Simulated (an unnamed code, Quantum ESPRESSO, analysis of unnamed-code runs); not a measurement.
## N_i in AlN (P6_3mc): levels and formation energies

At which Fermi levels does N_i in AlN (P6_3mc) change its charge? Model: a cell of 72 host atoms with 1 N put in.

Method: plane-wave PAW DFT, PBEsol, in the unnamed code.

**1. Starting point**

The cell holds 73 atoms: 36 Al and 37 N. Cell: a = 9.345 Å, b = 9.345 Å, c = 9.978 Å, α = 90.0°, β = 90.0°, γ = 120.0°. It derives from AlN (space group P6_3mc). Nearest the centre at fractional (0.768, 0.717, 0.095): N73 at 0.00 Å, Al65 at 1.83 Å, N71 at 1.83 Å, Al62 at 1.83 Å, N60 at 1.83 Å, Al70 at 1.83 Å, N68 at 1.83 Å, N39 at 2.79 Å.

Structure file:

```xyz
73
Lattice="9.3450 0.0000 0.0000 -4.6725 8.0930 0.0000 0.0000 0.0000 9.9778" Properties=species:S:1:pos:R:3 pbc="T T T"
Al    1.5575    0.8992    2.4901
Al    0.0000    1.7984    4.9845
N     1.5575    0.8992    4.3946
N     0.0000    1.7984    1.9002
Al    1.5575    0.8992    7.4790
Al    0.0000    1.7984    9.9734
N     1.5575    0.8992    9.3835
N     0.0000    1.7984    6.8891
Al    0.0000    3.5969    2.4901
Al   -1.5575    4.4961    4.9845
N     0.0000    3.5969    4.3946
N    -1.5575    4.4961    1.9002
Al    0.0000    3.5969    7.4790
Al   -1.5575    4.4961    9.9734
N     0.0000    3.5969    9.3835
N    -1.5575    4.4961    6.8891
Al   -1.5575    6.2945    2.4901
Al   -3.1150    7.1938    4.9845
N    -1.5575    6.2945    4.3946
N    -3.1150    7.1938    1.9002
Al   -1.5575    6.2945    7.4790
Al   -3.1150    7.1938    9.9734
N    -1.5575    6.2945    9.3835
N    -3.1150    7.1938    6.8891
Al    4.6725    0.8992    2.4901
Al    3.1150    1.7984    4.9845
N     4.6725    0.8992    4.3946
N     3.1150    1.7984    1.9002
Al    4.6725    0.8992    7.4790
Al    3.1150    1.7984    9.9734
N     4.6725    0.8992    9.3835
N     3.1150    1.7984    6.8891
Al    3.1150    3.5969    2.4901
Al    1.5575    4.4961    4.9845
N     3.1150    3.5969    4.3946
N     1.5575    4.4961    1.9002
Al    3.1150    3.5969    7.4790
Al    1.5575    4.4961    9.9734
N     3.1150    3.5969    9.3835
N     1.5575    4.4961    6.8891
Al    1.5575    6.2945    2.4901
Al    0.0000    7.1938    4.9845
N     1.5575    6.2945    4.3946
N     0.0000    7.1938    1.9002
Al    1.5575    6.2945    7.4790
Al    0.0000    7.1938    9.9734
N     1.5575    6.2945    9.3835
N     0.0000    7.1938    6.8891
Al    7.7875    0.8992    2.4901
Al    6.2300    1.7984    4.9845
N     7.7875    0.8992    4.3946
N     6.2300    1.7984    1.9002
Al    7.7875    0.8992    7.4790
Al    6.2300    1.7984    9.9734
N     7.7875    0.8992    9.3835
N     6.2300    1.7984    6.8891
Al    6.2300    3.5969    2.4901
Al    4.6725    4.4961    4.9845
N     6.2300    3.5969    4.3946
N     4.6725    4.4961    1.9002
Al    6.2300    3.5969    7.4790
Al    4.6725    4.4961    9.9734
N     6.2300    3.5969    9.3835
N     4.6725    4.4961    6.8891
Al    4.6725    6.2945    2.4901
Al    3.1150    7.1938    4.9845
N     4.6725    6.2945    4.3946
N     3.1150    7.1938    1.9002
Al    4.6725    6.2945    7.4790
Al    3.1150    7.1938    9.9734
N     4.6725    6.2945    9.3835
N     3.1150    7.1938    6.8891
N     3.8273    5.8066    0.9479
```

Known beforehand: the electronic dielectric constant, (4.51, 4.51, 4.73) along x, y and z, and the static one, (8.19, 8.19, 9.69) along x, y and z, from a response run on this crystal (DFPT, PBEsol, ph.x of Quantum ESPRESSO) at that run's own cell.

The cell's shortest repeat is 9.3 Å.

**2. The unnamed code: the charge states**

Each charge needs its own total energy at its own relaxed structure. The first state starts from small random displacements of the atoms near the defect, and the others from the structure of a charge already relaxed. A uniform background keeps charged cells neutral.

Method: plane-wave PAW DFT, PBEsol. One state in full; the table below says how the others differ.

The input, input.yaml:

```yaml
crystal:
  lattice:
    - [9.3449670082, 8.62e-08, 0.0]
    - [-4.6724835787, 8.0929787835, 0.0]
    - [0.0, 0.0, 9.9778324024]
  atoms:
    - { symbol: Al, position: [0.2222222222, 0.1111111111, 0.249560765] }
    - { symbol: Al, position: [0.1111111111, 0.2222222222, 0.499560765] }
    - { symbol: "N", position: [0.2222222222, 0.1111111111, 0.440439235] }
    - { symbol: "N", position: [0.1111111111, 0.2222222222, 0.190439235] }
    - { symbol: Al, position: [0.2222222222, 0.1111111111, 0.749560765] }
    - { symbol: Al, position: [0.1111111111, 0.2222222222, 0.999560765] }
    - { symbol: "N", position: [0.2222222222, 0.1111111111, 0.940439235] }
    - { symbol: "N", position: [0.1111111111, 0.2222222222, 0.690439235] }
    - { symbol: Al, position: [0.2222222222, 0.4444444444, 0.249560765] }
    - { symbol: Al, position: [0.1111111111, 0.5555555556, 0.499560765] }
    - { symbol: "N", position: [0.2222222222, 0.4444444444, 0.440439235] }
    - { symbol: "N", position: [0.1111111111, 0.5555555556, 0.190439235] }
    - { symbol: Al, position: [0.2222222222, 0.4444444444, 0.749560765] }
    - { symbol: Al, position: [0.1111111111, 0.5555555556, 0.999560765] }
    - { symbol: "N", position: [0.2222222222, 0.4444444444, 0.940439235] }
    - { symbol: "N", position: [0.1111111111, 0.5555555556, 0.690439235] }
    - { symbol: Al, position: [0.2222222222, 0.7777777778, 0.249560765] }
    - { symbol: Al, position: [0.1111111111, 0.8888888889, 0.499560765] }
    - { symbol: "N", position: [0.2222222222, 0.7777777778, 0.440439235] }
    - { symbol: "N", position: [0.1147121637, 0.888369685, 0.1869954049] }
    - { symbol: Al, position: [0.2222222222, 0.7777777778, 0.749560765] }
    - { symbol: Al, position: [0.1067062694, 0.8884109869, 1.0026813423] }
    - { symbol: "N", position: [0.2222222222, 0.7777777778, 0.940439235] }
    - { symbol: "N", position: [0.1111111111, 0.8888888889, 0.690439235] }
    - { symbol: Al, position: [0.5555555556, 0.1111111111, 0.249560765] }
    - { symbol: Al, position: [0.4444444444, 0.2222222222, 0.499560765] }
    - { symbol: "N", position: [0.5555555556, 0.1111111111, 0.440439235] }
    - { symbol: "N", position: [0.4444444444, 0.2222222222, 0.190439235] }
    - { symbol: Al, position: [0.5555555556, 0.1111111111, 0.749560765] }
    - { symbol: Al, position: [0.4444444444, 0.2222222222, 0.999560765] }
    - { symbol: "N", position: [0.5555555556, 0.1111111111, 0.940439235] }
    - { symbol: "N", position: [0.4444444444, 0.2222222222, 0.690439235] }
    - { symbol: Al, position: [0.5521287363, 0.4383381865, 0.24888336] }
    - { symbol: Al, position: [0.4444444444, 0.5555555556, 0.499560765] }
    - { symbol: "N", position: [0.5555555556, 0.4444444444, 0.440439235] }
    - { symbol: "N", position: [0.4503609567, 0.5581030051, 0.1890485052] }
    - { symbol: Al, position: [0.5555555556, 0.4444444444, 0.749560765] }
    - { symbol: Al, position: [0.4451251, 0.5535931179, 1.0040502004] }
    - { symbol: "N", position: [0.5533306029, 0.4463424747, 0.9367103566] }
    - { symbol: "N", position: [0.4444444444, 0.5555555556, 0.690439235] }
    - { symbol: Al, position: [0.5575173156, 0.7746159808, 0.2523040473] }
    - { symbol: Al, position: [0.4444444444, 0.8888888889, 0.499560765] }
    - { symbol: "N", position: [0.5555555556, 0.7777777778, 0.440439235] }
    - { symbol: "N", position: [0.4444444444, 0.8888888889, 0.190439235] }
    - { symbol: Al, position: [0.5555555556, 0.7777777778, 0.749560765] }
    - { symbol: Al, position: [0.4444444444, 0.8888888889, 0.999560765] }
    - { symbol: "N", position: [0.5565885661, 0.7745599647, 0.936949687] }
    - { symbol: "N", position: [0.4444444444, 0.8888888889, 0.690439235] }
    - { symbol: Al, position: [0.8888888889, 0.1111111111, 0.249560765] }
    - { symbol: Al, position: [0.7777777778, 0.2222222222, 0.499560765] }
    - { symbol: "N", position: [0.8888888889, 0.1111111111, 0.440439235] }
    - { symbol: "N", position: [0.7777777778, 0.2222222222, 0.190439235] }
    - { symbol: Al, position: [0.8888888889, 0.1111111111, 0.749560765] }
    - { symbol: Al, position: [0.7777777778, 0.2222222222, 0.999560765] }
    - { symbol: "N", position: [0.8888888889, 0.1111111111, 0.940439235] }
    - { symbol: "N", position: [0.7777777778, 0.2222222222, 0.690439235] }
    - { symbol: Al, position: [0.8888888889, 0.4444444444, 0.249560765] }
    - { symbol: Al, position: [0.7777777778, 0.5555555556, 0.499560765] }
    - { symbol: "N", position: [0.8888888889, 0.4444444444, 0.440439235] }
    - { symbol: "N", position: [0.7828606966, 0.5576503182, 0.1876215695] }
    - { symbol: Al, position: [0.8888888889, 0.4444444444, 0.749560765] }
    - { symbol: Al, position: [0.7779010884, 0.5606097187, 0.9977614161] }
    - { symbol: "N", position: [0.8888888889, 0.4444444444, 0.940439235] }
    - { symbol: "N", position: [0.7777777778, 0.5555555556, 0.690439235] }
    - { symbol: Al, position: [0.8925115717, 0.7819568219, 0.2529607539] }
    - { symbol: Al, position: [0.7777777778, 0.8888888889, 0.499560765] }
    - { symbol: "N", position: [0.8932808118, 0.7773981207, 0.4430087611] }
    - { symbol: "N", position: [0.7778241652, 0.886807129, 0.1858323699] }
    - { symbol: Al, position: [0.8941614848, 0.7792872526, 0.751949969] }
    - { symbol: Al, position: [0.7749589086, 0.8829190874, 0.9982796426] }
    - { symbol: "N", position: [0.8906159469, 0.7792305378, 0.9356596542] }
    - { symbol: "N", position: [0.7777777778, 0.8888888889, 0.690439235] }
    - { symbol: "N", position: [0.7715541662, 0.7174935748, 0.09898366] }
total_charge: -3
basis:
  ecutwfc: 420
  xc_grid: 2
hamiltonian:
  xc: pbesol
  pseudopotentials: { kind: paw, paw: { folder: soft_1 }, xc_functional: pbe }
kpoints:
  mp_grid: { grid: [1, 1, 1], shift: [0.25, 0.25, 0.25] }
scf:
  occupations: { method: fixed }
  max_iter: 100
output:
  forces: true
  eigenvalues: unsolved
  write_density: true
  write_potential: true
  volumetric_format: npy
relax:
  f_tol: 0.02
  max_steps: 70
```

On the command line:

```sh
$ dft run input.yaml --threads 4 --pin off --max-ram 16015MiB --backend cpu --events-out ev --progress --plain --runs-dir out
```

Numbers of over 12 decimals in the logs are rounded to 6 here.

Output:

```text
[... repeated set-up lines and file paths are left out, and long positions are rounded to six places ...]
settings of this run that can trade accuracy for cost: output.eigenvalues: unsolved. Do not mix this run's numbers with those of runs without the same settings; the input reference describes each key
The last accepted step is kept in <dir> (removed where the run ends without a failure and the disk answers)
Engine: dft, x86_64-unknown-linux-gnu
Pseudopotentials: kind: paw
Pseudopotential: Al, paw, valence charge 3, recommended cutoff 420 eV (normal), soft_1/Al.paw
Pseudopotential: N, paw, valence charge 5, recommended cutoff 420 eV (normal), soft_1/N.paw
Functional definition: PBEsol
  exchange = pbesol_x
  correlation = pbesol_c
Crystal: 73 atoms, lattice volume = 754.610 Å³
Basis set: ecut = 420 eV, 14781 PW (Γ), exchange–correlation on 128×128×144 points (8 copies of the dense FFT grid, shifted against one another)
Bands: 221, of which v1, the nominal top of the filled ones, is band 148 counted from 1 (147 counted from 0)
Symmetry: 1 space group operations
Space group: P1 (ITA 1), of the structure as read, at distance tolerance 9.1e-5 Å
k-points: 1
Non-local potential: Al, projectors of the file, l = 0: 2, l = 1: 2, l = 2: 1
Non-local potential: N, projectors of the file, l = 0: 2, l = 1: 2, l = 2: 1
PAW form: soft (Blöchl's): semilocal exchange-correlation on the pseudo side does not see the compensation charge
PAW frozen core: Al, regenerated for the run's functional, and the local potential with it (the file was generated under x = pbe(κ = 0.804, μ = 0.219515), c = pbe(β = 0.066725))
[...]
[... 2 atoms left out ...]
  atom  65  Al     0.00051984     0.00009662     0.00082437
  [... 2 atoms left out ...]
  atom  68  N      0.00159380     0.00627213     0.00107024
  [... 1 atom left out ...]
  atom  70  Al    -0.00080704     0.00003944    -0.00080591
  atom  71  N      0.00356922     0.00180536    -0.00068247
  [... 1 atom left out ...]
  atom  73  N     -0.00461492    -0.00076642    -0.00226441
  max |Σ_I F_I| component: 6.30e-5 eV/Å
--- Band table (eV) ---
  k-point 0: bands = ["-7.8642", "-7.5644", "-7.5275", "-7.3564", [... 213 left out ...] "17.2560", "17.4270", "17.7154", "17.7912"]
--- Relaxed structure (9 steps of the walk, 9 accepted, 0 SCFs on fresh bases) ---
  F+E_penalty+E_count = -32959.94192626 eV   max|allowed force component| = 1.018e-2 eV/Å
  atoms:
    - { symbol: Al, position: [0.223189, 0.112500, 0.245800] }
    - { symbol: Al, position: [0.113253, 0.222381, 0.506043] }
    [... 33 atoms left out ...]
    - { symbol: N, position: [0.412937, 0.539821, 0.207858] }
    [... 1 atom left out ...]
    - { symbol: Al, position: [0.464352, 0.565282, 1.013073] }
    [... 2 atoms left out ...]
    - { symbol: Al, position: [0.567040, 0.768489, 0.236859] }
    [... 18 atoms left out ...]
    - { symbol: N, position: [0.796508, 0.539368, 0.206940] }
    [... 1 atom left out ...]
    - { symbol: Al, position: [0.770682, 0.565118, 1.012729] }
    [... 2 atoms left out ...]
    - { symbol: Al, position: [0.869916, 0.768031, 0.236443] }
    [... 2 atoms left out ...]
    - { symbol: N, position: [0.795597, 0.922609, 0.208051] }
    [... 1 atom left out ...]
    - { symbol: Al, position: [0.770321, 0.871325, 1.013069] }
    - { symbol: N, position: [0.900510, 0.783781, 0.928821] }
    [... 1 atom left out ...]
    - { symbol: N, position: [0.668779, 0.667038, 0.109710] }
settings of this run that can trade accuracy for cost: output.eigenvalues: unsolved. Do not mix this run's numbers with those of runs without the same settings; the input reference describes each key
[key lines of the parts left out:]
SCF converged after 5 iterations
Free energy (F): -32959.941926 eV
Fermi energy:    8.877607 eV
```

It took 22 s on 4 threads of AMD EPYC 9R45, shared host; peak memory 1.2 GiB; 80 s of CPU time.

The runs, on 4 threads of AMD EPYC 9R45, shared host:

```csv
charge,moment held (μB),k-points,occupations,outcome,force calls,largest force component (eV/Å),time
−3,no spin,"one point at (¼, ¼, ¼)",fixed,converged,9,0.010,22 s
−1,no spin,"one point at (¼, ¼, ¼)",fixed,converged,16,0.0056,43 s
+1,no spin,"one point at (¼, ¼, ¼)",fixed,not converged,-,-,15 s
+1,no spin,"one point at (¼, ¼, ¼)",0.01 eV wide,converged,10,0.019,25 s
−3,2,"one point at (¼, ¼, ¼)",fixed,converged,9,0.016,48 s
−2,1,"one point at (¼, ¼, ¼)",fixed,converged,10,0.0077,50 s
0,1,"one point at (¼, ¼, ¼)",fixed,converged,8,0.014,40 s
```

**3. Corrections and levels**

A charged cell interacts with its periodic copies and the background. The energy of a point charge, screened by the host's static dielectric constant, removes the leading part. The potential at far atoms (Gaussian weight of 0.7 Å), less the host's and less the model's, gives a shift, which enters times the charge.

The host is the defect-free supercell at the same k-points; band edges come from the unit cell, dense mesh. Chemical potentials: Al (fcc) and N (N2 molecule), in the same program.

unnamed code, by state, in eV:

```csv
charge,moment (μB),"energy over the host, electrons at the valence top",point-charge term,shift at far sites,its spread,correction
−3,0,-365.192,2.348,0.162,0.072,1.863
−1,0,-371.796,0.261,0.091,0.068,0.170
+1,0,-374.820,0.261,0.036,0.087,0.297
−3,2,-362.878,2.348,0.206,0.118,1.730
−2,1,-367.385,1.044,0.136,0.057,0.771
0,1,-373.611,0.000,0.069,0.067,0.000
```

Potentials at atomic sites for charge −3, some of the atoms:

```csv
atom,"distance from the model charge, at the starting site (Å)",potential less the host's (eV),point-charge model (eV)
Al70,1.657,0.317,1.455
N68,2.148,0.801,0.804
N39,2.878,0.316,0.274
N55,3.579,0.448,-0.007
N35,4.108,0.059,-0.123
Al37,4.178,-0.035,-0.137
N4,4.260,0.246,-0.127
N7,4.305,-0.015,-0.145
N15,4.634,0.445,-0.195
Al34,4.770,-0.029,-0.232
Al9,4.907,0.519,-0.218
N3,5.261,-0.109,-0.300
N11,5.670,-0.022,-0.337
N16,5.798,-0.179,-0.346
N56,6.151,-0.179,-0.346
```

Levels between the charges obtained, the lowest state of each, in eV from the valence top:

```csv
level,corrected,uncorrected
(+1/0),0.913,1.209
(0/−1),1.985,1.814
(−1/−2),5.012,4.411
(−2/−3),3.286,2.193
```

Limit set by the element alone; other compounds of these elements are not counted. Chemical potentials from the elements' reference states: Al 0.00 eV, N -2.94 eV. Formation energy by charge state (Al-rich; gap 4.08 eV):

```csv
charge,at valence top (eV),at conduction bottom (eV),correction included (eV)
+1,6.89,10.98,0.30
0,7.81,7.81,0.00
−1,9.79,5.71,0.17
−2,14.80,6.63,0.77
−3,18.09,5.84,1.86
```

(Fermi level (eV), lowest formation energy (eV)): (0.00, 6.89), (0.37, 7.26), (0.74, 7.64), (1.11, 7.81), (1.48, 7.81), (1.85, 7.81), (2.23, 7.56), (2.60, 7.19), (2.97, 6.82), (3.34, 6.45), (3.71, 6.08), (4.08, 5.71)

Limit set by the element alone; other compounds of these elements are not counted. Chemical potentials from the elements' reference states: N 0.00 eV, Al -2.94 eV. Formation energy by charge state (N-rich; gap 4.08 eV):

```csv
charge,at valence top (eV),at conduction bottom (eV),correction included (eV)
+1,3.95,8.04,0.30
0,4.87,4.87,0.00
−1,6.85,2.77,0.17
−2,11.86,3.69,0.77
−3,15.15,2.90,1.86
```

| Fermi level (eV) | lowest formation energy (eV) |
| --- | --- |
| 0.00 | 3.95 |
| 0.37 | 4.32 |
| 0.74 | 4.70 |
| 1.11 | 4.87 |
| 1.48 | 4.87 |
| 1.85 | 4.87 |
| 2.23 | 4.62 |
| 2.60 | 4.25 |
| 2.97 | 3.88 |
| 3.34 | 3.51 |
| 3.71 | 3.14 |
| 4.08 | 2.77 |

**4. What came out**

```json
{
 "gap of the host": "4.08 eV",
 "level (plus 1/0)": "0.91 eV above the valence top",
 "level (0/minus 1)": "1.98 eV above the valence top",
 "formation energy at charge plus 1, Fermi level at the valence top, the exchanged atoms from their elements": "3.95 eV",
 "formation energy at charge 0, Fermi level at the valence top, the exchanged atoms from their elements": "4.87 eV",
 "formation energy at charge minus 1, Fermi level at the valence top, the exchanged atoms from their elements": "6.85 eV"
}
```

What this shows: With the unnamed code, N_i has (+1/0) at 0.91 and (0/−1) at 1.98 eV above the valence top, in a gap of 4.08 eV (charges −3 to +1 were run). The largest correction, 1.863 eV at charge −3, is 2.348 eV from the point charge and -0.485 eV from the shift. Of the steps between neighbouring charges, (−1/−2) (5.01 eV) lies outside the gap. Where such a step puts a carrier into a host band, it costs more at these k-points than at the band edge (no band-filling term is applied), and its value means little; where the carrier stays bound, the too small gap or a large relaxation puts the step outside. The step into charge −2 lies higher than the step out of it, so by these energies that charge is never the lowest (negative-U order). At this k-point the host supercell misses the unit cell's energy on a dense mesh by 0.016 eV an atom, so the levels may move on a mesh. The largest move off an ideal site is 0.8 Å at charge −2 and 1.2 Å at 0; each charge was relaxed from one start, so a lower structure may have been missed. At charge +1 filled and empty levels lie within 0.3 eV and only the state without spin was run, so a spin-aligned state could be lower. The added atom ends up to 1.1 Å from its starting site, where the model charge stands; other sites weren't tried, so a charge may sit in a place that isn't its lowest. The potential shift scatters over the far sites; times the charge that is up to 0.36 eV, a measure of how far the corrections hold. The elemental reference is the N2 molecule, taken at 0 K, with no correction of the binding and no zero-point energy. Keep in mind: one k-point off the zone centre stands for the whole zone; the host was not tested for a distortion of lower energy; PBEsol makes the gap too small and tends to spread out bound carriers.

[Logs are printed without paths, hosts, clocks, repeated set-up lines and the standing remarks that a program may print on its own settings, such as how far it seeks lower states.]

[Hosts, paths, dates, database ids (printed as entryN), source tags and the programs' standing remarks are cut or masked in the printed files.]

[Where a table of states has a column of steps, it counts the stored structures, which are thinned; the runs took as many ionic steps or more.]

[For some hosts the program warned that the k-mesh of the response run may be too coarse for force constants and the static dielectric constant; such warnings are not shown here.]

[This study's Quantum ESPRESSO runs used version 7.5.]
